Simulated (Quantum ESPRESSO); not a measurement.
# Projected density of states of magnetic VO2

Where do the states of the two spins of VO2 lie?

Program: Quantum ESPRESSO 7.5. Level of theory: LDA with U = 2.56 eV on V d (ortho-atomic projectors); plane waves with GBRV 1.5 LDA potentials, no spin-orbit coupling. Results are calculated unless marked as measured.

The database entry behind the starting cell differs from later determinations by our own check (a about 0.6 % short), so it need not match the best structure at ambient conditions.

### 1. Set-up

It takes space group P4_2/mnm (No. 136, tetragonal). Conventional cell: a = 4.530 Å, b = 4.530 Å, c = 2.869 Å, α = 90.00°, β = 90.00°, γ = 90.00°. V has 6 O at 1.90 to 1.95 Å nearest. Nearest to O lie 3 V at 1.90 to 1.95 Å. Farther neighbours and most contacts between anions are not listed.

As a file:

```cif
data_structure
_symmetry_space_group_name_H-M 'P4_2/mnm'
_symmetry_Int_Tables_number 136
_cell_length_a 4.5300
_cell_length_b 4.5300
_cell_length_c 2.8690
_cell_angle_alpha 90.000
_cell_angle_beta 90.000
_cell_angle_gamma 90.000
_cell_volume 58.87
loop_
_atom_site_label
_atom_site_type_symbol
_atom_site_symmetry_multiplicity
_atom_site_Wyckoff_symbol
_atom_site_fract_x
_atom_site_fract_y
_atom_site_fract_z
_atom_site_occupancy
V1 V 2 a 0.00000 0.00000 0.00000 1
O1 O 4 f 0.30500 0.30500 0.00000 1
```

The cell comes from the Crystallography Open Database.

### 2. Ground-state run

This state came out lowest in a comparison of starts that is told elsewhere.

Contents of pw.in:

```
&CONTROL
  calculation = 'scf'
  prefix = 'pwscf'
  outdir = './tmp'
  pseudo_dir = './pseudo'
  disk_io = 'low'
  tprnfor = .true.
  tstress = .true.
/
&SYSTEM
  ibrav = 0
  celldm(1) = 8
  nat = 6
  ntyp = 2
  ecutwfc = 40
  ecutrho = 280
  nbnd = 41
  occupations = 'smearing'
  smearing = 'fd'
  degauss = 0.00734986
  nspin = 2
  starting_magnetization(1) = 0.1538
  starting_magnetization(2) = 0
/
&ELECTRONS
  conv_thr = 1.2d-08
  electron_maxstep = 150
  mixing_beta = 0.3
/
ATOMIC_SPECIES
V      50.9415 v_lda_v1.4.uspp.F.UPF
O      15.9990 o_lda_v1.2.uspp.F.UPF
CELL_PARAMETERS alat
   1.0700574180693    0.0000000000000    0.0000000000000
   0.0000000000000    1.0700574180693    0.0000000000000
   0.0000000000000    0.0000000000000    0.6777030314439
ATOMIC_POSITIONS crystal
V       0.0000000000    0.0000000000    0.0000000000
V       0.5000000000    0.5000000000    0.5000000000
O       0.3050000000    0.3050000000    0.0000000000
O       0.1950000000    0.8050000000    0.5000000000
O       0.6950000000    0.6950000000    0.0000000000
O       0.8050000000    0.1950000000    0.5000000000
K_POINTS automatic
8 8 8 0 0 0
HUBBARD {ortho-atomic}
U V-3d 2.5600
```

Launch:

```console
OMP_NUM_THREADS=1 mpirun -n 2 pw.x -nk 2 -in pw.in > pw.out
```

The log of the run:

```text
Program PWSCF v.7.5 starts

     Message from routine setup:
     using ibrav=0 with symmetry is DISCOURAGED, use correct ibrav instead

     K-points division:     npool     =       2
     Subspace diagonalization in iterative solution of the eigenvalue problem:

     bravais-lattice index     =            0
     lattice parameter (alat)  =       8.0000  a.u.
     unit-cell volume          =     397.3046 (a.u.)^3
     number of atoms/cell      =            6
     number of atomic types    =            2
     number of electrons       =        50.00
     number of Kohn-Sham states=           41
     kinetic-energy cutoff     =      40.0000  Ry
     charge density cutoff     =     280.0000  Ry
     scf convergence threshold =      1.2E-08
     mixing beta               =       0.3000
     number of iterations used =            8  plain     mixing
     Exchange-correlation= SLA  PZ   NOGX NOGC
                           (   1   1   0   0   0   0   0)
     Hubbard projectors: ortho-atomic
     Hubbard parameters of DFT+U (Dudarev formulation) in eV:
     U(V-3d) =  2.5600

     Internal variables: lda_plus_u =T, lda_plus_u_kind = 0

     Internal variables: orbital_resolved =F, hub_pot_fix =F, apply_U = F

     celldm(1)=   8.000000  celldm(2)=   0.000000  celldm(3)=   0.000000
     celldm(4)=   0.000000  celldm(5)=   0.000000  celldm(6)=   0.000000

     crystal axes: (cart. coord. in units of alat)
               a(1) = (   1.070057   0.000000   0.000000 )
               a(2) = (   0.000000   1.070057   0.000000 )
               a(3) = (   0.000000   0.000000   0.677703 )

     reciprocal axes: (cart. coord. in units 2 pi/alat)
               b(1) = (  0.934529  0.000000  0.000000 )
               b(2) = (  0.000000  0.934529  0.000000 )
               b(3) = (  0.000000  0.000000  1.475573 )

     PseudoPot. # 1 for V  read from file:
     v_lda_v1.4.uspp.F.UPF
     Pseudo is Ultrasoft + core correction, Zval = 13.0

     PseudoPot. # 2 for O  read from file:
     o_lda_v1.2.uspp.F.UPF
     Pseudo is Ultrasoft + core correction, Zval =  6.0

     atomic species   valence    mass     pseudopotential
     V                13.00    50.94150     V ( 1.00)
     O                 6.00    15.99900     O ( 1.00)

     Starting magnetic structure
     atomic species   magnetization
     V               0.154
     O               0.000

     16 Sym. Ops., with inversion, found ( 8 have fractional translation)

   Cartesian axes

     site n.     atom                  positions (alat units)
         1        V      tau(   1) = (   0.0000000   0.0000000   0.0000000  )
         2        V      tau(   2) = (   0.5350287   0.5350287   0.3388515  )
         3        O      tau(   3) = (   0.3263675   0.3263675   0.0000000  )
         4        O      tau(   4) = (   0.2086612   0.8613962   0.3388515  )
         5        O      tau(   5) = (   0.7436899   0.7436899   0.0000000  )
         6        O      tau(   6) = (   0.8613962   0.2086612   0.3388515  )

     number of k points=    75  Fermi-Dirac smearing, width (Ry)=  0.0073
                       cart. coord. in units 2pi/alat
        k(    1) = (   0.0000000   0.0000000   0.0000000), wk =   0.0019531
        k(    2) = (   0.0000000   0.0000000   0.1844466), wk =   0.0039062
        k(    3) = (   0.0000000   0.0000000   0.3688931), wk =   0.0039062
        k(    4) = (   0.0000000   0.0000000   0.5533397), wk =   0.0039062
        k(    5) = (   0.0000000   0.0000000  -0.7377863), wk =   0.0019531
        [... 70 further k-points ...]

     Dense  grid:    31373 G-vectors     FFT dimensions: (  48,  48,  30)

     Smooth grid:    13593 G-vectors     FFT dimensions: (  36,  36,  24)

     Check: negative core charge=   -0.000004
     Generating pointlists ...
     new r_m :   0.1853 (alat units)  1.4828 (a.u.) for type    1
     new r_m :   0.1853 (alat units)  1.4828 (a.u.) for type    2

     Initial potential from superposition of free atoms

     starting charge      49.9979, renormalised to      50.0000

     negative rho (up, down):  1.016E-03 7.406E-04

     STARTING HUBBARD OCCUPATIONS:

     =================== HUBBARD OCCUPATIONS ===================
     ------------------------ ATOM    1 ------------------------
     Tr[ns(  1)] (up, down, total) =   3.00000  0.00000  3.00000
     Atomic magnetic moment for atom   1 =   3.00000
     [... lines left out ...]
     ------------------------ ATOM    2 ------------------------
     Tr[ns(  2)] (up, down, total) =   3.00000  0.00000  3.00000
     Atomic magnetic moment for atom   2 =   3.00000
     [... lines left out ...]
     Number of occupied Hubbard levels =    6.0000

     Atomic wfc used for Hubbard projectors are orthogonalized

     Starting wfcs are   36 randomized atomic wfcs +    5 random wfcs

     Self-consistent Calculation

     iteration #  1     ecut=    40.00 Ry     beta= 0.30
     Davidson diagonalization with overlap
     ethr =  1.00E-02,  avg # of iterations =  5.8

     =================== HUBBARD OCCUPATIONS ===================
     ------------------------ ATOM    1 ------------------------
     Tr[ns(  1)] (up, down, total) =   1.69015  0.53013  2.22028
     Atomic magnetic moment for atom   1 =   1.16003
     [... lines left out ...]
     ------------------------ ATOM    2 ------------------------
     Tr[ns(  2)] (up, down, total) =   1.69015  0.53013  2.22028
     Atomic magnetic moment for atom   2 =   1.16003
     [... lines left out ...]
     Number of occupied Hubbard levels =    4.4406

     negative rho (up, down):  1.083E-03 1.296E-03

     total energy              =    -418.79457343 Ry
     estimated scf accuracy    <       2.76848290 Ry

     total magnetization       =     2.00 Bohr mag/cell
     absolute magnetization    =     2.56 Bohr mag/cell

     iteration #  2     ecut=    40.00 Ry     beta= 0.30
     Davidson diagonalization with overlap
     ethr =  5.54E-03,  avg # of iterations =  1.8

     negative rho (up, down):  8.147E-04 1.427E-03

     total energy              =    -419.27696735 Ry
     estimated scf accuracy    <       0.68646328 Ry

     total magnetization       =     2.01 Bohr mag/cell
     absolute magnetization    =     3.54 Bohr mag/cell

     [... further iterations left out ...]

     iteration # 18     ecut=    40.00 Ry     beta= 0.30
     Davidson diagonalization with overlap
     ethr =  3.09E-10,  avg # of iterations =  1.5

     negative rho (up, down):  4.499E-04 2.177E-03

     total energy              =    -419.41520419 Ry
     estimated scf accuracy    <       0.00000004 Ry

     total magnetization       =     2.00 Bohr mag/cell
     absolute magnetization    =     2.86 Bohr mag/cell

     iteration # 19     ecut=    40.00 Ry     beta= 0.30
     Davidson diagonalization with overlap
     ethr =  7.69E-11,  avg # of iterations =  1.5

     negative rho (up, down):  4.499E-04 2.177E-03

     Magnetic moment per site  (integrated on atomic sphere of radius R)
     atom   1 (R=0.185)  charge=  9.4500  magn=  0.9137
     atom   2 (R=0.185)  charge=  9.4500  magn=  0.9137
     atom   3 (R=0.185)  charge=  5.2759  magn= -0.0990
     atom   4 (R=0.185)  charge=  5.2759  magn= -0.0990
     atom   5 (R=0.185)  charge=  5.2759  magn= -0.0990
     atom   6 (R=0.185)  charge=  5.2759  magn= -0.0990

     End of self-consistent calculation

     =================== HUBBARD OCCUPATIONS ===================
     ------------------------ ATOM    1 ------------------------
     Tr[ns(  1)] (up, down, total) =   2.23954  1.00999  3.24953
     Atomic magnetic moment for atom   1 =   1.22955
     [... lines left out ...]
     ------------------------ ATOM    2 ------------------------
     Tr[ns(  2)] (up, down, total) =   2.23954  1.00999  3.24953
     Atomic magnetic moment for atom   2 =   1.22955
     [... lines left out ...]
     Number of occupied Hubbard levels =    6.4991

     Number of k-points >= 100: set verbosity='high' to print the bands.

     the Fermi energy is    10.6212 ev

!    total energy              =    -419.41520432 Ry
     estimated scf accuracy    <       0.00000001 Ry
     smearing contrib. (-TS)   =      -0.00903323 Ry
     internal energy E=F+TS    =    -419.40617108 Ry

     The total energy is F=E-TS. E is the sum of the following terms:
     one-electron contribution =    -160.08726223 Ry
     hartree contribution      =     104.30303474 Ry
     xc contribution           =     -67.36607260 Ry
     ewald contribution        =    -296.62280620 Ry
     Hubbard energy            =       0.36693521 Ry

     total magnetization       =     2.00 Bohr mag/cell
     absolute magnetization    =     2.86 Bohr mag/cell

     convergence has been achieved in  19 iterations

     negative rho (up, down):  4.499E-04 2.177E-03

     Forces acting on atoms (cartesian axes, Ry/au):

     atom    1 type  1   force =     0.00000000    0.00000000   -0.00000000
     atom    2 type  1   force =     0.00000000    0.00000000   -0.00000000
     atom    3 type  2   force =    -0.01355279   -0.01355279    0.00000000
     atom    4 type  2   force =     0.01355279   -0.01355279    0.00000000
     atom    5 type  2   force =     0.01355279    0.01355279    0.00000000
     atom    6 type  2   force =    -0.01355279    0.01355279    0.00000000

     Total force =     0.038333     Total SCF correction =     0.000047

     Computing stress (Cartesian axis) and pressure

     negative rho (up, down):  4.499E-04 2.177E-03
          total   stress  (Ry/bohr**3)                   (kbar)     P=      -64.67
  -0.00041777   0.00000000   0.00000000          -61.46        0.00        0.00
   0.00000000  -0.00041777   0.00000000            0.00      -61.46        0.00
   0.00000000   0.00000000  -0.00048325            0.00        0.00      -71.09

=------------------------------------------------------------------------------=
   JOB DONE.
=------------------------------------------------------------------------------=
```

Elapsed: 2 min, on 2 MPI ranks of Intel Xeon Platinum 8488C (Sapphire Rapids), shared host; peak memory 0.41 GiB; 4.1 min of CPU time.

Spin moment in the atom's sphere by atom:

| atom | spin moment in the atom's sphere (μB) |
| --- | --- |
| V1 | 0.914 |
| V2 | 0.914 |
| O3 | -0.099 |
| O4 | -0.099 |
| O5 | -0.099 |
| O6 | -0.099 |

Read from the output:

```
smearing term TS       : 0.1229 eV
pressure               : -6.467 GPa
magnetization          : 2 μB
absolute magnetization : 2.858 μB
final state            : ferromagnetic
```

(Continued in part 2 of 2.)

[Logs and program files are shortened in this print: banners, set-up blocks, solver, clock and traceback lines can be left out without a mark of their own.]

[Logs are printed without paths, hosts, clocks, repeated set-up lines and the standing remarks that a program may print on its own settings, such as how far it seeks lower states.]

[Hosts, paths, dates, database ids (printed as entryN), source tags and the programs' standing remarks are cut or masked in the printed files.]

[Where a cell is said to come from a database of computed structures, the database is the Materials Project.]
